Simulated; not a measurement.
**Formation energy and levels of the hydrogen on a lattice site H_S in CdS (P6_3mc)**

Wanted: the transition levels of a hydrogen on a lattice site in CdS (P6_3mc), from a cell of 72 host atoms with 1 S taken out and 1 H put in.

Calculated with an electronic-structure code; place-levels on r2SCAN runs: charge-transition levels and formation energies with image-charge correction and potential alignment at the atomic sites; PAW set soft_1.

## (1) Starting point

The cell holds 72 atoms: 36 Cd, 35 S and 1 H. Its edges and angles: a = 12.492 Å, b = 12.492 Å, c = 13.535 Å, α = 90.0°, β = 90.0°, γ = 120.0°. It derives from CdS (space group P6_3mc). Nearest the centre at fractional (0.556, 0.444, 0.438): H35 at 0.00 Å, Cd30 at 2.54 Å, Cd62 at 2.54 Å, Cd38 at 2.54 Å, Cd33 at 2.55 Å, S32 at 4.15 Å, S28 at 4.15 Å, S64 at 4.15 Å.

Known beforehand: the electronic dielectric constant, (6.29, 6.29, 6.38), and the static one, (9.82, 9.82, 10.49), computed on the host (DFPT, PBEsol, on the r2SCAN cell), and a cell off the functional's own equilibrium shifts the ionic part.

The cell's shortest repeat is 12.5 Å.

## (2) What was run first

Levels follow from differences of total energies between charge states, each relaxed by itself.

Random displacements of about 0.05 Å break the site symmetry at the start, so that the relaxation can reach a distorted minimum if there is one. Forces are taken at one point at (¼, ¼, ¼). The cell holds 1 electron more than the neutral one, with a uniform background that keeps it neutral on the whole.

The sampling was tested on the host first: at the k-points planned (1x1x1 shifted 0.25 0.25 0.25) its energy lies -0.011 eV an atom from the dense-mesh value, under the bound of 0.02 eV set for this test; that bounds the host's error, not the defect's.

One of the inputs; charge, spin and start change from state to state.

Input file qm1.relax/input.yaml:

```yaml
crystal:
  lattice:
    - [12.49167814, -9.0e-08, 0.0]
    - [-6.245839, 10.81811065, 0.0]
    - [0.0, 0.0, 13.53501593]
  atoms:
    - { symbol: Cd, position: [0.22222222, 0.11111111, 0.25005261] }
    - { symbol: Cd, position: [0.11111111, 0.22222222, 5.261e-05] }
    - { symbol: S, position: [0.22222222, 0.11111111, 0.43844739] }
[... 2 atom lines left out ...]
    - { symbol: Cd, position: [0.11111111, 0.22222222, 0.50005261] }
[... 4 atom lines left out ...]
    - { symbol: S, position: [0.22222222, 0.44444444, 0.43844739] }
[... 15 atom lines left out ...]
    - { symbol: S, position: [0.55555556, 0.11111111, 0.43844739] }
    - { symbol: S, position: [0.44444444, 0.22222222, 0.18844739] }
[... 1 atom line left out ...]
    - { symbol: Cd, position: [0.44444444, 0.22222222, 0.50005261] }
[... 1 atom line left out ...]
    - { symbol: S, position: [0.44444444, 0.22222222, 0.68844739] }
    - { symbol: Cd, position: [0.55555556, 0.44444444, 0.25005261] }
[... 1 atom line left out ...]
    - { symbol: H, position: [0.55555556, 0.44444444, 0.43844739] }
    - { symbol: S, position: [0.44444444, 0.55555556, 0.18844739] }
    - { symbol: Cd, position: [0.55555556, 0.44444444, 0.75005261] }
    - { symbol: Cd, position: [0.44444444, 0.55555556, 0.50005261] }
[... 1 atom line left out ...]
    - { symbol: S, position: [0.44444444, 0.55555556, 0.68844739] }
[... 2 atom lines left out ...]
    - { symbol: S, position: [0.55555556, 0.77777778, 0.43844739] }
[... 10 atom lines left out ...]
    - { symbol: Cd, position: [0.77777778, 0.22222222, 0.50005261] }
[... 4 atom lines left out ...]
    - { symbol: S, position: [0.88888889, 0.44444444, 0.43844739] }
    - { symbol: S, position: [0.77777778, 0.55555556, 0.18844739] }
[... 1 atom line left out ...]
    - { symbol: Cd, position: [0.77777778, 0.55555556, 0.50005261] }
[... 1 atom line left out ...]
    - { symbol: S, position: [0.77777778, 0.55555556, 0.68844739] }
[... 2 atom lines left out ...]
    - { symbol: S, position: [0.88888889, 0.77777778, 0.43844739] }
[... 4 atom lines left out ...]
    - { symbol: S, position: [0.77777778, 0.88888889, 0.68844739] }
  host:
    repeats: [3, 3, 2]
    atoms:
      - { symbol: Cd, position: [0.66666667, 0.33333333, 0.50010522] }
      - { symbol: Cd, position: [0.33333333, 0.66666667, 0.00010522] }
      - { symbol: S, position: [0.66666667, 0.33333333, 0.87689478] }
      - { symbol: S, position: [0.33333333, 0.66666667, 0.37689478] }
total_charge: -1
basis:
  ecutwfc: 500
  xc_grid: 2
hamiltonian:
  xc: r2scan
  pseudopotentials: { kind: paw, paw: { folder: soft_1 } }
kpoints:
  mp_grid: { grid: [1, 1, 1], shift: [0.25, 0.25, 0.25] }
scf:
  occupations: { method: fixed }
  max_iter: 60
output:
  forces: true
  charged_corrections:
    epsilon: [6.29, 6.29, 6.38]
    static_epsilon: [9.82, 9.82, 10.49]
    defect_position: [0.555556, 0.444444, 0.438447]
relax:
  f_tol: 0.02
  max_steps: 80
  random_displacement: { amplitude: 0.05, seed: 9837 }
checkpoint:
  write: "../qm1.relax.run"
  compress: false
  write_wavefunctions: true
  write_every: 100000
```

On the command line:

```bash
> dft run input.yaml --threads 32 --pin off --max-ram 56524MiB --backend cuda --events-out ev --progress --plain --runs-dir out --max-vram 78GiB
```

Defect states can disperse in a cell of this size, so the energy is taken again at a 2×2×2 shifted mesh, on the relaxed structure.

The run of this state that the levels use, under r2SCAN:

Input file qm1.point/input.yaml:

```yaml
crystal:
  checkpoint: "../qm1.relax.run"
  host: checkpoint
total_charge: -1
basis:
  ecutwfc: 500
  xc_grid: 2
hamiltonian:
  xc: r2scan
  pseudopotentials: { kind: paw, paw: { folder: soft_1 } }
kpoints:
  mp_grid: { grid: [2, 2, 2], shift: [0.5, 0.5, 0.5] }
scf:
  occupations: { method: fermi_dirac, width: 0.01 }
  max_iter: 60
output:
  forces: true
  eigenvalues: true
  charged_corrections:
    epsilon: [6.29, 6.29, 6.38]
    static_epsilon: [9.82, 9.82, 10.49]
    defect_position: [0.555556, 0.444444, 0.438447]
  eigenstates: { localisation: true }
  populations: true
  band_densities: [{ bands: [v1, v1] }, { bands: [c1, c1] }]
  write_density: true
  write_potential: true
  volumetric_format: npy
checkpoint:
  read: "../qm1.relax.run"
  write: "../qm1.point.run"
  compress: false
  write_wavefunctions: false
  write_every: 100000
```

Relaxations under r2SCAN at one point at (¼, ¼, ¼); times on 1 × NVIDIA GB200 with 32 threads of Arm Neoverse V2, shared host:

```csv
charge,moment (μB),occupations,outcome,steps,largest displacement against the far atoms (Å),time
−1,0,fixed,converged,19,1.64,23 s
0,1,fixed,converged,9,0.95,22 s
+1,0,fixed,converged,12,0.66,19 s
+2,1,fixed,converged,11,0.66,24 s
```

Single points under r2SCAN at a 2×2×2 shifted mesh; times on 1 × NVIDIA GB200 with 32 threads of Arm Neoverse V2, shared host:

```csv
charge,moment (μB),occupations,outcome,time
−1,0,fermi-dirac,converged,8.3 s
0,1,fermi-dirac,converged,24 s
+1,0,fermi-dirac,converged,7.4 s
+2,1,fermi-dirac,converged,20 s
```

Distances (Å) from H35 to the nearest atoms after relaxation with r2SCAN:

```csv
charge,moment (μB),1.,2.,3.,4.,5.,6.
−1,0,Cd 1.82,Cd 1.91,S 3.20,S 3.29,S 3.29,Cd 3.31
0,1,Cd 1.91,Cd 1.92,Cd 3.04,Cd 3.12,S 3.38,S 3.54
+1,0,Cd 1.93,Cd 1.94,Cd 3.54,Cd 3.57,S 3.57,S 3.67
+2,1,Cd 1.93,Cd 1.93,Cd 3.55,Cd 3.55,S 3.57,S 3.67
```

## (3) place-levels, r2SCAN

A charged cell interacts with its images and the background, and its potential has another zero than the host's. place-levels removes the first by a point-charge model, screened by the static dielectric constant since the ions have relaxed around the charge, and the second by comparing potentials at atoms far from the defect.

The host is a run of the defect-free crystal in the same cutoffs, grids and k-points, so that basis and sampling errors cancel in part in the differences. The host is run in a cell of 4 atoms on a matching mesh. Its band edges are searched through the zone by a band path, so the gap is smaller than, or equal to, that on the mesh. Chemical potentials are energies per atom of S (S12 rings, Pnnm, not the stable S8 form) and H (H2 molecule), run with the same functional and cutoff.

Input file levels.point.yaml:

```yaml
host:
  run: host.point.run
states: [qm1.point.run, q0_M1.point.run, qp1.point.run, qp2_M1.point.run]
geometry_from:
  qm1.point.run: qm1.relax.run
  q0_M1.point.run: q0_M1.relax.run
  qp1.point.run: qp1.relax.run
  qp2_M1.point.run: qp2_M1.relax.run
  host.point.run: host.relax.run
chemical_potentials:
  S:
    energy: -905.804739
    dataset: "<sha256 of the dataset>"
  H:
    energy: -15.945394
    dataset: "<sha256 of the dataset>"
epsilon: [6.29, 6.29, 6.38]
static_epsilon: [9.82, 9.82, 10.49]
vertical:
  - { from: qm1.point.run, to: qm1.point_neutral.run }
  - { from: qp1.point.run, to: qp1.point_neutral.run }
  - { from: qp2_M1.point.run, to: qp2_M1.point_neutral.run }
```

On the command line:

```bash
> dft place-levels levels.point.yaml -- --threads 32 --pin off --max-ram 56524MiB --backend cuda --max-vram 78GiB
```

Numbers of over 12 decimals in the logs are rounded to 6 here.

The log of the run:

```text
[... repeated set-up lines and file paths are left out, and long positions are rounded to six places ...]
(+2/+1) 0.000 eV above the valence edge (-0.410 eV without the band-filling correction), 1.628 eV under the conduction edge
(+1/0) 2.104 eV above the valence edge, in the conduction band; not on the lower envelope
(0/-1) 1.453 eV above the valence edge, 0.175 eV under the conduction edge; not on the lower envelope
(+1/-1) 1.778 eV above the valence edge, in the conduction band: charges between them are lowest nowhere
formation energy of charge +2: +1.670 eV with the Fermi level at the valence edge
formation energy of charge +1: +1.670 eV with the Fermi level at the valence edge
formation energy of charge 0: +3.774 eV with the Fermi level at the valence edge
formation energy of charge -1: +5.227 eV with the Fermi level at the valence edge
vertical -1 to 0: no energy, since no alignment is typed
  the change from vertical[0].from (qm1.point.run) to vertical[0].to (qm1.point_neutral.run): by its potential at epsilon [6.29, 6.29, 6.38] it stands at 0.496 0.401 0.413, with an rms radius of about 2.6 Å (1.5 1.8 1.2 Å across the planes of the cell's [...]
vertical +1 to 0: no energy, since no alignment is typed
  the change from vertical[1].from (qp1.point.run) to vertical[1].to (qp1.point_neutral.run): by its potential at epsilon [6.29, 6.29, 6.38] it stands at 0.417 0.341 0.519, with an rms radius of about 6.9 Å (3.5 4.2 4.1 Å across the planes of the cell's [...]
vertical +2 to 0: no energy, since no alignment is typed
  the change from vertical[2].from (qp2_M1.point.run) to vertical[2].to (qp2_M1.point_neutral.run): by its potential at epsilon [6.29, 6.29, 6.38] it stands at 0.319 0.133 0.947, with an rms radius of about 8.6 Å (4.8 4.8 5.3 Å across the planes of the cell's [...]
  edges by r2scan, gap 1.628 eV; the host is sampled to repeats of 24.98 Å
  the defect's cells are sampled to repeats of 24.98 Å, like sampling
  charge +2: -329445.0086 eV with its correction of +0.237 eV, at epsilon [9.82, 9.82, 10.49], aligned at sites: -0.2154 eV, mean over 33 atomic sites at or beyond 6.25 Å from the defect at [0.5556, 0.4444, 0.4384], with +0.000000 for the charge's moments and [...]
  states[3] (qp2_M1.point.run): levels filled in part (TS 0.004 eV): its energy is of no whole electron's
  charge +1: -329439.1082 eV with its correction of +0.054 eV, at epsilon [9.82, 9.82, 10.49], aligned at sites: -0.1133 eV, mean over 33 atomic sites at or beyond 6.25 Å from the defect at [0.5556, 0.4444, 0.4384], with -0.002816 for the charge's moments and [...]
  charge 0: +0.000 eV for its dipole among its images, +0.000 omitted
  charge -1: -329422.9313 eV with its correction of +0.243 eV, at epsilon [9.82, 9.82, 10.49], aligned at sites: -0.0759 eV, mean over 33 atomic sites at or beyond 6.25 Å from the defect at [0.5556, 0.4444, 0.4384], with -0.000750 for the charge's moments and [...]
  of states[3] (qp2_M1.point.run): it parts from the run at its places by a charge that spreads by about 4.8 Å along one vector (1.9 Å or more is wide), by its potential at epsilon [6.29, 6.29, 6.38], taken for that of held ions (one typed too small widens [...]
  of states[2] (qp1.point.run): it parts from the run at its places by a charge that spreads by about 4.2 Å along one vector (1.9 Å or more is wide), by its potential at epsilon [6.29, 6.29, 6.38], taken for that of held ions (one typed too small widens it), [...]
```

Run time: 0.44 s. Hardware: 32 threads of Arm Neoverse V2, shared host.

Under r2SCAN the gap is 1.63 eV, (+2/+1) 0.00 (with band filling), (+1/0) 2.10 (outside the gap), (0/−1) 1.45 eV.

Levels between the charges placed, in eV above the valence top:

```csv
,gap (eV),(+2/+1),(+1/0),(0/−1)
r2SCAN,1.63,0.00,2.10,1.45
```

Corrections by state:

```csv
charge,moment (μB),image terms and alignment (eV),band filling (eV),ε used,"over the lowest of its charge, as the program ranks them, band filling apart (eV)"
+2,1.0,0.237,-0.409,"principal values (9.82, 9.82, 10.49)",0.000
+1,0.0,0.054,-,"principal values (9.82, 9.82, 10.49)",0.000
0,1.0,0.000,-,-,0.000
−1,0.0,0.243,-,"principal values (9.82, 9.82, 10.49)",0.000
```

The charged structures listed were also run neutral, and place-levels reads from each pair, by the potential or the spins, how wide the charge is by which they differ; that can be the carrier of either run.

```csv
charge,rms radius (Å),spread where it is widest against the cell (Å),wide from (Å),reading
+2,8.6,4.80,1.87,wide
+1,6.9,4.20,1.87,wide
−1,2.6,1.80,1.87,narrow
```

The neutral runs of these pairs need not share the spin of the lowest neutral state, and very wide values only mean spread over the cell.

From the program's caveats on the states, each cut to its opening words:

- charge +2 (1 μB): it parts from the run at its places by a charge that spreads by about 4.8 Å along one vector (1.9 Å or more is wide), by its potential at epsilon [6.29, 6.29, [...]
- charge +2 (1 μB): a band-filling correction moves a carrier to the host's band edge, which changes its energy by -0.410 eV
- charge +2 (1 μB), +1: its displacements don't fall off away from the defect: farther atoms stand 0.045 Å off the host's places
- charge +2 (1 μB): its moments are held at its close (magnetization.spin_locking), by a field of 0.025 eV a Bohr magneton, and its energy and levels are of the state that this [...]
- charge +2 (1 μB), 0 (1 μB): flagged: stability check not made
- charge +1: it parts from the run at its places by a charge that spreads by about 4.2 Å along one vector (1.9 Å or more is wide), by its potential at epsilon [6.29, 6.29, [...]
- charge 0 (1 μB): its displacements don't fall off away from the defect: farther atoms stand 0.043 Å off the host's places
- charge −1: its displacements don't fall off away from the defect: farther atoms stand 0.06 Å off the host's places

The host's formation energy from the elements is -0.809 eV per atom; it sets how far the chemical potentials can move.

Limit set by the element alone; other compounds of these elements are not counted. Chemical potentials from the elements' reference states: Cd 0.00 eV, S -1.62 eV, H 0.00 eV. Formation energies (Cd-rich), with the Fermi level at the valence top and at the conduction bottom (gap 1.63 eV):

```csv
charge,at valence top (eV),at conduction bottom (eV),correction included (eV)
+2,0.05,3.31,-0.17
+1,0.05,1.68,0.05
0,2.16,2.16,0.00
−1,3.61,1.98,0.24
```

```tsv
Fermi level (eV)	lowest formation energy (eV)
0.00	0.05
0.15	0.20
0.30	0.35
0.44	0.50
0.59	0.64
0.74	0.79
0.89	0.94
1.04	1.09
1.18	1.24
1.33	1.39
1.48	1.53
1.63	1.68
```

Limit set by the element alone; other compounds of these elements are not counted. Chemical potentials from the elements' reference states: S 0.00 eV, Cd -1.62 eV, H 0.00 eV. Formation energies (S-rich), with the Fermi level at the valence top and at the conduction bottom (gap 1.63 eV):

```csv
charge,at valence top (eV),at conduction bottom (eV),correction included (eV)
+2,1.67,4.93,-0.17
+1,1.67,3.30,0.05
0,3.77,3.77,0.00
−1,5.23,3.60,0.24
```

Fermi level (eV), lowest formation energy (eV) and a bar from the least value:
```
     0.00       1.67 
     0.15       1.82 ###
     0.30       1.97 #####
     0.44       2.11 ########
     0.59       2.26 ###########
     0.74       2.41 ##############
     0.89       2.56 ################
     1.04       2.71 ###################
     1.18       2.85 ######################
     1.33       3.00 #########################
     1.48       3.15 ###########################
     1.63       3.30 ##############################
```

[end of part 1 of 2]

[Logs are printed without paths, hosts, clocks, repeated set-up lines and the standing remarks that a program may print on its own settings, such as how far it seeks lower states.]

[Hosts, paths, dates, database ids (printed as entryN), source tags and the programs' standing remarks are cut or masked in the printed files.]

[Where a table of states has a column of steps, it counts the stored structures, which are thinned; the runs took as many ionic steps or more.]

[A defect's name tells the site on which it was built; relaxed atoms can leave that site.]

[For some hosts the program warned that the k-mesh of the response run may be too coarse for force constants and the static dielectric constant; such warnings are not shown here.]
